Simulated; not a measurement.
# The substitutional impurity Ge_Si in Si (Fd-3m) at charge 0, part 2 of 3

One charge state (0) of a substitutional impurity in Si (Fd-3m), run in a cell of 72 host atoms with 1 Si taken out and 1 Ge put in.

Plane-wave PAW DFT, PBEsol; relaxation and single points of a defect supercell.

So far: Starting point; Relaxation, PBEsol.

### Step 3. Single point on the relaxed structure

Level of this step: plane-wave PAW DFT, PBEsol; single point of a neutral defect supercell on the structure relaxed with PBEsol.

Defect states can disperse in a cell of this size, so the energy is taken again at a 2×2×2 shifted mesh, on the relaxed structure. This run also reports how far each state near the gap is spread.

The sampling is now a 2×2×2 shifted mesh.

The input, q0.point/input.yaml:

```yaml
crystal:
  checkpoint: "../q0.relax.run"
  host: checkpoint
basis:
  ecutwfc: 420
  xc_grid: 2
hamiltonian:
  xc: pbesol
kpoints:
  mp_grid: { grid: [2, 2, 2], shift: [0.5, 0.5, 0.5] }
scf:
  occupations: { method: fermi_dirac, width: 0.01 }
  max_iter: 100
output:
  forces: true
  eigenvalues: true
  charged_corrections:
    epsilon: 13.29
    static_epsilon: 13.29
    defect_position: [0.583333, 0.583333, 0.4375]
  eigenstates: { localisation: true }
  populations: true
  band_densities: [{ bands: [v1, v1] }, { bands: [c1, c1] }]
  write_density: true
  write_potential: true
  volumetric_format: npy
  elf: true
checkpoint:
  read: "../q0.relax.run"
  write: "../q0.point.run"
  compress: false
  write_wavefunctions: false
  write_every: 100000
```

Command:

```
dft run input.yaml --threads 4 --pin off --max-ram 6594MiB --backend cpu --events-out ev --progress --plain --runs-dir out
```

Numbers of over 12 decimals in the logs are rounded to 6 here.

The log of the run:

```text
[...]
crystal.checkpoint: the structure is that of <dir>, a `relax` run, at its step 4: its result, under pbesol at a charge of 0 e; 72 atoms read, 0 with a starting moment; crystal.structure_sha256 for this input is
[...]
Crystal: 72 atoms, lattice volume = 1443.893 Å³
Basis set: ecut = 420 eV, 28153 PW (Γ), exchange–correlation on 160×160×216 points (8 copies of the dense FFT grid, shifted against one another)
Bands: 221, of which v1, the nominal top of the filled ones, is band 149 counted from 1 (148 counted from 0)
Symmetry: 1 space group operations
[...]
k-points: 4 of 8 (time reversal used)
[...]
iter 1 solved again at ethr=1.18e-4 eV; its pass at ethr=3.10e-3 eV (dr2=3.53e-1 eV) is discarded
[...]
SCF iter   7: F=-48379.586957 eV  HF=-48379.586957 eV  |F-HF|=3.34e-8  |Δ(HF+E_count)|=   8.75e-7  Δρ=1.68e-6  dr2=9.85e-8  ethr=3.36e-11  ⟨swp⟩=17.2  Hψ=7152  notcnv=0
SCF 1 converged in 7 iterations: F = -48379.586957 eV  dr2 = 9.85e-8
[...]
SCF converged after 7 iterations
Free energy (F): -48379.586957 eV
[...]
Internal energy: -48379.586957 eV  (E = F + TS)
E sigma→0 (E₀):  -48379.586957 eV
Fermi energy:    6.461765 eV
[...]
--- Forces (eV/Å), atoms counted from 1 ---
  atom   1  Si    -0.02592182    -0.02168736     0.02487443
  atom   2  Si     0.02795569     0.02160446    -0.02625170
  [... 30 atoms left out ...]
  atom  33  Si    -0.02748204    -0.03466462     0.04008203
  [... 1 atom left out ...]
  atom  35  Ge    -0.02513866    -0.02801272     0.03047496
  atom  36  Si     0.01870887     0.01830951    -0.05049342
  [... 1 atom left out ...]
  atom  38  Si     0.02577934     0.02110289     0.00424478
  [... 2 atoms left out ...]
  atom  41  Si    -0.01878436    -0.03048034     0.03782469
  [... 1 atom left out ...]
  atom  43  Si    -0.03812579    -0.01028286     0.01512628
  atom  44  Si     0.05643251     0.03487578    -0.02479393
  [... 12 atoms left out ...]
  atom  57  Si    -0.03015327    -0.01655668     0.03638060
  [... 1 atom left out ...]
  atom  59  Si    -0.00623999    -0.03324061     0.01494639
  atom  60  Si     0.02800098     0.05736814    -0.02763720
  [... 12 atoms left out ...]
  max |Σ_I F_I| component: 5.50e-6 eV/Å
--- Band table (eV) ---
[...]
[... further k-points left out ...]
--- Löwdin populations: 72 sites ---
  site symbol       q [e]
     0     Si      3.9639
     1     Si      3.9639
  [... 30 atoms left out ...]
    32     Si      3.9651
  [... 1 atom left out ...]
    34     Ge     14.0601
    35     Si      3.9411
  [... 1 atom left out ...]
    37     Si      3.9402
  [... 2 atoms left out ...]
    40     Si      3.9648
  [... 1 atom left out ...]
    42     Si      3.9650
    43     Si      3.9409
  [... 12 atoms left out ...]
    56     Si      3.9648
  [... 1 atom left out ...]
    58     Si      3.9650
    59     Si      3.9409
  [... 12 atoms left out ...]
  spilling = 0.008646 (of n_electrons = 298.000000)
--- Band densities, each state counted as filled ---
  window                                       electrons  max residual (eV)  cut levels
  bands: [v1, v1]                               2.000000             2.7e-9           0
  bands: [c1, c1]                               2.000000             2.5e-4           0
```

Elapsed: 57 s, on 4 threads of Intel Xeon Platinum 8488C (Sapphire Rapids), shared host; peak memory 6.1 GiB; 3.5 min of CPU time.

Under PBEsol at a 2×2×2 shifted mesh the largest force component on this structure is 0.06 eV/Å.

States next to the filling edge at the first k-point, on the run's own zero (eigenstates.tsv). The participation number counts the atoms that a state is spread over, of 72; bands count from 0.

| spin | band | energy (eV) | occupation | participation | largest share on | share |
| --- | --- | --- | --- | --- | --- | --- |
| both | 143 | 5.211 | 2.00 | 56.3 | Ge35 | 0.03 |
| both | 144 | 5.393 | 2.00 | 71.7 | Ge35 | 0.02 |
| both | 145 | 5.459 | 2.00 | 71.7 | Si36 | 0.02 |
| both | 146 | 5.619 | 2.00 | 71.7 | Ge35 | 0.02 |
| both | 147 | 6.024 | 2.00 | 71.7 | Ge35 | 0.02 |
| both | 148 | 6.094 | 2.00 | 71.9 | Ge35 | 0.02 |
| both | 149 | 6.883 | 0.00 | 71.8 | Si47 | 0.01 |
| both | 150 | 7.101 | 0.00 | 71.6 | Si36 | 0.02 |
| both | 151 | 7.268 | 0.00 | 71.7 | Si10 | 0.02 |
| both | 152 | 7.581 | 0.00 | 71.3 | Si38 | 0.02 |
| both | 153 | 7.597 | 0.00 | 70.2 | Si71 | 0.02 |

Under PBEsol at the first k-point of a 2×2×2 shifted mesh, the highest filled state is spread over 72 of 72 atoms, and the lowest empty one, 0.79 eV above it, is spread over 72 of 72 atoms.

Valence electrons by atom (Löwdin), nearest atoms first, with the excess over far atoms of the same element, which can also hold differences between inequivalent host sites (the log counts sites from 0):

| atom | distance from the centre (Å) | electrons | excess |
| --- | --- | --- | --- |
| Ge35 | 0.02 | 14.060 | - |
| Si60 | 2.38 | 3.941 | -0.023 |
| Si44 | 2.38 | 3.941 | -0.023 |
| Si36 | 2.38 | 3.941 | -0.023 |
| Si38 | 2.40 | 3.940 | -0.024 |
| Si33 | 3.84 | 3.965 | 0.001 |
| Si57 | 3.84 | 3.965 | 0.001 |
| Si41 | 3.84 | 3.965 | 0.001 |

Smooth density of the highest filled band in the ac plane at fractional y = 0.583, through the centre, with atoms of Si and Ge within 0.45 Å of it.

Ten steps, logarithmic in the rise over the least value, from '_' (0.05 × 1e-3 Å⁻³) to '@' (9.33 × 1e-3 Å⁻³), each cell a mean:
```
==--::..==**##%%##++----::..::++##%%%%**++==--::..--**##%%##++==
####**++--::--==++**######**==::--==++++**####**++--..--==++++##
%%%%%%##++--::--++**%%%%%%##**==::--++**##%%%%%%##++--::--==**%%
************++--::==++****##******==----++************++--::--++
..::==**%%@@%%##++::..::--++##%%@@%%##==....::--++##%%%%##**--..
____..==##@@@@@@##++::____::++%%@@@@@@##==..__..--**%%@@@@%%**--
==--::..==**%%%%**++====--::::++##%%%%**++==--::..--**##%%##++==
####**==--::====++**######**==::::==++++######**++--::--==++++##
%%%%%%##++----==++**%%%%%%##**==::--==**##%%%%%%##++--::--==**%%
************++--::==++************==----++************++--::--++
..::==**##%%%%##++::__..--++##%%@@%%##==....::--++##%%%%##**--..
____..==##%%@@@@##++::____--**%%@@@@%%##==..__..--**%%@@@@%%**--
==--::..==**####**++==--::..--**##%%##**====--::..--**##%%##++==
####**==----====++**######++--::--==##%%**####**++--::--==++++##
%%%%%%##++--::--++##%%%%%%##**==::==++##%%%%%%%%##**==::::==**%%
****##******++--::==++**####****++==--==****####******++==::--++
..::==**##%%%%##++::..::--++##%%@@%%**==..::----++##%%%%%%**--..
____..==##%%@@@@##++::____--**%%@@@@@@##==..____--**%%@@@@%%**--
----::..==**####**++==--::..::++##%%%%**++==--::..--**##%%##**==
####**++--::--==++**######**==::--==++++######**++--::--==++++##
%%%%%%##++------++**%%%%%%##**==--==++**##%%%%%%##++--::--==**%%
**######****++--::==++****##****++==----++************++==::--++
::--==**##%%%%##++::..::--++##%%@@%%##==....::--++##%%%%%%**--..
____..==##@@@@@@##++::____--++%%@@@@@@##==..__..--**%%@@@@%%**--
```
Columns run along a (11.5 Å), rows up along c (15.4 Å). Atoms in or near the plane, at fractional coordinates: Si at (0.25, 0.19), Si at (0.25, 0.44), Si at (0.25, 0.69), Si at (0.25, 0.94), Si at (0.58, 0.19), Ge at (0.58, 0.44), Si at (0.58, 0.69), Si at (0.58, 0.94), Si at (0.92, 0.19), Si at (0.92, 0.44), Si at (0.92, 0.69), Si at (0.92, 0.94).

Smooth density of the lowest empty band in the ac plane at fractional y = 0.583, through the centre, with atoms of Si and Ge within 0.45 Å of it.

Ten even steps from '0' (-0.30 × 1e-3 Å⁻³) to '9' (3.38 × 1e-3 Å⁻³), each cell a mean:
```
53223444797432345458964323444698
63211232258532112323774211232247
54332222345533222233554332222345
44555433334445654333344566533334
33455443333344554333333455433333
43344445554333443456543344444554
53223444786432234348963223454698
63211222256421112223674211232247
54332222346543322223454333222345
44566533334456654322334566543333
33455433333344443222333455544333
33344434554333333344433334434564
53223444797432234446753223444699
63211232257531112300663211222248
54332222345433221223443222222235
44565433333445654322223455533333
34455443333345554433333455543333
43344445654333443456543344444554
53233444797432334348963223454587
63211222257532112223664211222236
54332222345543322223454333222345
44566433334445654323344566543333
33455433333344554333333445443333
33344435554333444455543334434554
```
Columns run along a (11.5 Å), rows up along c (15.4 Å). Atoms in or near the plane, at fractional coordinates: Si at (0.25, 0.19), Si at (0.25, 0.44), Si at (0.25, 0.69), Si at (0.25, 0.94), Si at (0.58, 0.19), Ge at (0.58, 0.44), Si at (0.58, 0.69), Si at (0.58, 0.94), Si at (0.92, 0.19), Si at (0.92, 0.44), Si at (0.92, 0.69), Si at (0.92, 0.94).

Electrostatic potential energy in the ac plane at fractional y = 0.583, through the centre, with atoms of Si and Ge within 0.45 Å of it. With pseudopotentials it is smooth inside the atoms' cores, unlike the true potential.

Ten even steps from '_' (-52 eV) to '@' (10 eV), each cell a mean:
```
@@@@@@@@@@##--..--**%%@@@@@@@@%%++::..==##@@@@@@@@@@%%==..::++%%
%%@@@@@@@@%%==____..++%%@@@@@@@@##--____::##@@@@@@@@%%**..____--
%%%%%%####%%%%**====**%%%%%%####%%%%**====##%%%%%%##%%%%##++==++
@@@@@@##****%%@@@@@@@@@@@@%%##**##%%@@@@@@@@@@@@%%##**##%%@@@@@@
@@@@@@@@%%%%%%@@@@@@@@@@@@@@@@%%%%%%@@@@@@@@@@@@@@%%%%%%%%@@@@@@
@@@@@@@@@@%%%%%%%%@@@@@@@@@@@@@@%%%%%%@@@@@@@@@@@@@@%%%%%%%%@@@@
@@@@@@@@@@##--..--**%%@@@@@@@@%%++::..--##@@@@@@@@@@%%==::::++%%
%%@@@@@@@@%%==____..++%%@@@@@@@@##--____::##@@@@@@@@%%**..____--
##%%%%####%%%%##====**%%%%%%####%%%%**====##%%%%%%##%%%%##++==++
@@@@@@##****%%@@@@@@@@@@@@%%##**##%%@@@@@@@@@@@@%%****##%%@@@@@@
@@@@@@@@%%%%%%@@@@@@@@@@@@@@@@%%%%%%@@@@@@@@@@@@@@%%%%%%%%@@@@@@
@@@@@@@@@@%%%%%%%%@@@@@@@@@@@@@@%%##%%@@@@@@@@@@@@@@%%%%%%%%@@@@
@@@@@@@@@@##--..--**%%@@@@@@@@%%++==--++##@@@@@@@@@@%%==::::++%%
%%@@@@@@@@%%==____..++%%@@@@@@@@##==::::==##@@@@@@@@%%**..____--
##%%%%####%%%%##====**%%%%%%##%%%%%%**++++**%%%%%%##%%%%##++==++
@@@@@@##****%%@@@@@@@@@@@@%%##**##%%@@@@@@@@@@@@%%##**##%%@@@@@@
@@@@@@@@%%%%%%@@@@@@@@@@@@@@@@%%%%%%@@@@@@@@@@@@@@@@%%%%%%@@@@@@
@@@@@@@@@@%%%%%%%%@@@@@@@@@@@@@@%%%%%%@@@@@@@@@@@@@@%%%%%%%%@@@@
@@@@@@@@@@##--..--**%%@@@@@@@@%%++::::==##@@@@@@@@@@%%==::::++%%
%%@@@@@@@@%%==____..++%%@@@@@@@@##--____::##@@@@@@@@%%**..____--
##%%%%####%%%%##====**%%%%%%####%%%%**====##%%%%%%##%%%%##++--++
@@@@@@##****%%@@@@@@@@@@@@%%##**##%%@@@@@@@@@@@@%%##**##%%@@@@@@
@@@@@@@@%%%%%%@@@@@@@@@@@@@@@@%%%%%%@@@@@@@@@@@@@@%%%%%%%%@@@@@@
@@@@@@@@@@%%%%%%@@@@@@@@@@@@@@@@%%%%%%@@@@@@@@@@@@@@%%%%%%%%@@@@
```
Columns run along a (11.5 Å; values clipped at the 3rd and 97th percentile), rows up along c (15.4 Å). Atoms in or near the plane, at fractional coordinates: Si at (0.25, 0.19), Si at (0.25, 0.44), Si at (0.25, 0.69), Si at (0.25, 0.94), Si at (0.58, 0.19), Ge at (0.58, 0.44), Si at (0.58, 0.69), Si at (0.58, 0.94), Si at (0.92, 0.19), Si at (0.92, 0.44), Si at (0.92, 0.69), Si at (0.92, 0.94).

(Part 2 of 3 ends here.)

[Logs are printed without paths, hosts, clocks, repeated set-up lines and the standing remarks that a program may print on its own settings, such as how far it seeks lower states.]

[Hosts, paths, dates, database ids (printed as entryN), source tags and the programs' standing remarks are cut or masked in the printed files.]

[A defect's name tells the site on which it was built; relaxed atoms can leave that site.]

[For some hosts the program warned that the k-mesh of the response run may be too coarse for force constants and the static dielectric constant; such warnings are not shown here.]
